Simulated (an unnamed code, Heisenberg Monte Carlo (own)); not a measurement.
## From J_ij to an ordering temperature, by hand: NiS in P6_3mc, not its usual structure

The couplings of NiS in P6_3mc, not its usual structure come from one DFT run. What ordering temperature do they give in mean field, and can the program's values be reproduced by hand?

Calculated with the unnamed code; PBEsol with U = 6 eV on Ni d; plane-wave spin-polarised DFT, collinear, PAW, exchange couplings from one run's states; PAW set soft_1.

In doubt: warnings of the run leave room for a lower electronic state (unnamed code), so energies may not be the lowest and differences between runs may mislead; couplings from runs with rigid moments are approximate, which bears on exchange couplings and what follows from them.

**1. Set-up**

The structure is hexagonal, space group P6_3mc (No. 186). Conventional cell: a = 3.446 Å, b = 3.446 Å, c = 5.405 Å, α = 90.00°, β = 90.00°, γ = 120.00°. Ni has 6 S at 2.33 to 2.48 Å nearest. S has 6 Ni at 2.33 to 2.48 Å nearest. Farther neighbours and most contacts between anions are not listed.

As a file:

```cif
data_structure
_symmetry_space_group_name_H-M 'P6_3mc'
_symmetry_Int_Tables_number 186
_cell_length_a 3.4456
_cell_length_b 3.4456
_cell_length_c 5.4050
_cell_angle_alpha 90.000
_cell_angle_beta 90.000
_cell_angle_gamma 120.000
_cell_volume 55.57
loop_
_atom_site_label
_atom_site_type_symbol
_atom_site_symmetry_multiplicity
_atom_site_Wyckoff_symbol
_atom_site_fract_x
_atom_site_fract_y
_atom_site_fract_z
_atom_site_occupancy
Ni1 Ni 2 a 0.00000 0.00000 0.00000 1
S1 S 2 b 0.33333 0.66667 0.27500 1
```

**2. Given**

Contents of input.yaml:

```yaml
crystal:
  lattice:
    - [3.4456, 0.0, 0.0]
    - [-1.7228, 2.9839771313, 0.0]
    - [0.0, 0.0, 5.405]
  atoms:
    - { symbol: Ni, position: [0.0, 0.0, 0.0], spin: 1.3 }
    - { symbol: Ni, position: [0.0, 0.0, 0.5], spin: -1.3 }
    - { symbol: S, position: [0.3333333333, 0.6666666667, 0.275] }
    - { symbol: S, position: [0.6666666667, 0.3333333333, 0.775] }
magnetization:
  spin_polarized: true
kpoints:
  mp_grid: { grid: [10, 10, 6] }
  band_path:
    path:
      - [0.0, 0.0, 0.0]
      - [0.5, 0.0, 0.0]
      - [0.3333333333, 0.3333333333, 0.0]
      - [0.0, 0.0, 0.0]
      - [0.0, 0.0, 0.5]
      - [0.5, 0.0, 0.5]
      - [0.3333333333, 0.3333333333, 0.5]
    npoints: 11
hamiltonian:
  xc: pbesol
  hubbard:
    sites: [{ species: Ni, l: d, u_eff: 6.0, starting_ns: occupation_matrices }]
    projectors: ortho-atomic
  pseudopotentials: { kind: paw, paw: { folder: soft_1 }, xc_functional: pbe }
scf:
  occupations: { method: fermi_dirac, width: 0.05 }
  lower_state_search: "off"
output:
  write_bands: true
  eigenstates:
    nscf_kmesh: { grid: [10, 10, 6] }
    top_band: c48
    exchange_couplings: { magnetic: [{ species: Ni }] }
checkpoint:
  read: ground.run
```

Launch:

```bash
> dft run input.yaml --threads 4 --pin off --max-ram 8192MiB --backend cpu --events-out ev --progress --plain --runs-dir out
```

Numbers of over 12 decimals in the logs are rounded to 6 here.

The log of the run:

```text
[...]
k-point 1 ↑: bands = [... 20 lower, 9.8594, 11.2402, 11.4697, 11.4697, 13.9676, 13.9676, 16.2921, 16.9028, ... 3 higher]
  k-point 2 ↑: bands = [... 20 lower, 9.6022, 10.1600, 11.8558, 11.8558, 13.8802, 13.8802, 16.8484, 17.6105, ... 3 higher]
  k-point 171 ↓: bands = [... 20 lower, 9.1042, 9.3336, 10.7084, 11.2023, 13.0248, 13.7056, 15.7552, 15.8531, ... 3 higher]
Occupation matrices written to <dir>
[key lines of the parts left out:]
SCF converged after 24 iterations
Magnetization: 0.0000 μB (24.0000 up, 24.0000 down)
Free energy (F): -13376.756328 eV
Fermi energy:    12.392708 eV
```

Wall time 7.3 min (4 threads of Intel Xeon Platinum 8375C at 2.90GHz (Ice Lake), shared host); peak memory 1.9 GiB.

This run about the antiferromagnetic state, at constrained moments, gave the couplings below. The convention is E = −Σ J_ij e_i·e_j over ordered pairs of unit vectors, so every pair counts twice and J > 0 favours parallel moments. The Ni atoms that carry the moments see the same couplings, so one of them stands for all; s is +1 for neighbours whose moment is parallel in this state and −1 for opposed ones.

| distance (Å) | neighbours z | s | J (meV) |
| --- | --- | --- | --- |
| 2.70 | 2 | -1 | -8.39 |
| 3.45 | 6 | +1 | 1.8 |
| 4.38 | 12 | -1 | -5.3 |
| 5.41 | 2 | +1 | -0.0863 |
| 5.97 | 6 | +1 | -0.0584 |
| 6.41 | 12 | +1 | 0.371 |
| 6.55 | 6 | -1 | -0.0417 |
| 6.55 | 6 | -1 | 0.0951 |
| 6.89 | 6 | +1 | -0.379 |
| 7.40 | 12 | -1 | -0.0546 |
| 8.05 | 6 | +1 | 0.285 |
| 8.05 | 6 | +1 | -1.54 |
| 8.11 | 2 | -1 | -0.234 |
| 8.76 | 12 | +1 | 0.255 |

Shells beyond 8.76 Å are left out: from this cut on the running sum stays, over the next shells, within 2.5 % of the sum out to 10.6 Å, so closeness to the program's value is partly built in; the exercise shows the formula.

**3. Mean-field temperature**

Replace the neighbours of one spin by their thermal mean, ⟨e_j⟩ = s_j m ẑ. Since each pair enters the energy twice, the spin feels E = −h e_z with h = 2 J₀ m and J₀ = Σ z s J. A classical unit vector in this field has m = L(h/k_BT), and the Langevin function starts as L(x) ≈ x/3. A solution with m ≠ 0 first appears where 2 J₀/(3 k_BT) = 1.

| distance (Å) | z × s × J | term (meV) | running J₀ (meV) | 2 J₀/3k_B (K) |
| --- | --- | --- | --- | --- |
| 2.70 | 2 × (-1) × (-8.39) | 16.8 | 16.8 | 130 |
| 3.45 | 6 × (+1) × (1.8) | 10.8 | 27.6 | 213 |
| 4.38 | 12 × (-1) × (-5.3) | 63.6 | 91.2 | 705 |
| 5.41 | 2 × (+1) × (-0.0863) | -0.173 | 91.0 | 704 |
| 5.97 | 6 × (+1) × (-0.0584) | -0.350 | 90.7 | 701 |
| 6.41 | 12 × (+1) × (0.371) | 4.45 | 95.1 | 736 |
| 6.55 | 6 × (-1) × (-0.0417) | 0.250 | 95.4 | 738 |
| 6.55 | 6 × (-1) × (0.0951) | -0.571 | 94.8 | 733 |
| 6.89 | 6 × (+1) × (-0.379) | -2.27 | 92.5 | 716 |
| 7.40 | 12 × (-1) × (-0.0546) | 0.655 | 93.2 | 721 |
| 8.05 | 6 × (+1) × (0.285) | 1.71 | 94.9 | 734 |
| 8.05 | 6 × (+1) × (-1.54) | -9.24 | 85.6 | 663 |
| 8.11 | 2 × (-1) × (-0.234) | 0.468 | 86.1 | 666 |
| 8.76 | 12 × (+1) × (0.255) | 3.06 | 89.2 | 690 |

With k_B = 0.08617 meV/K: T = 2 × 89.17 / (3 × 0.08617) = 690 K. The program, summing all shells, gives 695 K.

**4. A check against total energies**

The energy of a collinear order is −Σ z s J a spin, with the signs s of that order. Summed by program over every pair out to 10.6 Å, against the free energies of self-consistent runs at a smearing of 0.05 eV (meV a magnetic atom, above «antiferro +−»; q in fractions of the reciprocal vectors of the smallest cell):

| typed order | from the couplings | self-consistent | largest moment (μB) |
| --- | --- | --- | --- |
| antiferro q=(0,0,1/2) +−+− | 81.3 | 98.7 | 1.36 |
| antiferro q=(0,1/2,0) +−+− | 87.7 | 113 | 1.29 |
| antiferro q=(0,1/2,0) +−−+ | 94.6 | 120 | 1.37 |
| ferro ++ | 164 | 272 | 1.38 |

**5. Results**

| Item | Value |
| --- | --- |
| J₀ from the table | 89.2 meV |
| mean-field temperature by hand | 690 K |
| mean-field temperature of the program | 695 K |

In words: The table gives J₀ = 89.2 meV and a mean-field temperature of 690 K, 0.79 % from the program's value. Summed by distance, the neighbours at 4.38 Å support the order most, with 63.6 meV. The negative terms, 5 of 14, work against the order and lower J₀ by 12.6 meV together. The couplings miss the energies of the other orders by up to 40 %; leaving out the last 1 Å of pairs moves the sums by up to 0.410 meV. Fluctuations lower the estimate: 561 K by Tyablikov, 536 K by Monte Carlo (own code), smoothed heat-capacity peak and 604 K by its susceptibility peak, against 695 K in mean field.

What this leaves open: In sibling runs with other settings (the kind of rotation, the Hubbard U and strain; 11 of 11 at rigid moments) the mean-field temperature, where this order stays the lowest by its couplings, runs from 539 to 798 K. This exercise is set only for crystals whose listed pairs give the program's mean-field value within 4 %, so that agreement is no test of the method. Temperatures are for classical spins of fixed length. The cell is a database entry; whether it is the phase that this substance takes at low temperature was not checked, so the results belong to this structure alone. The program's own search for lower states was off in the run that this rests on.

[Logs and program files are shortened in this print: banners, set-up blocks, solver, clock and traceback lines can be left out without a mark of their own.]

[Logs are printed without paths, hosts, clocks, repeated set-up lines and the standing remarks that a program may print on its own settings, such as how far it seeks lower states.]

[Hosts, paths, dates, database ids (printed as entryN), source tags and the programs' standing remarks are cut or masked in the printed files.]

[Where a cell is said to come from a database of computed structures, the database is the Materials Project.]
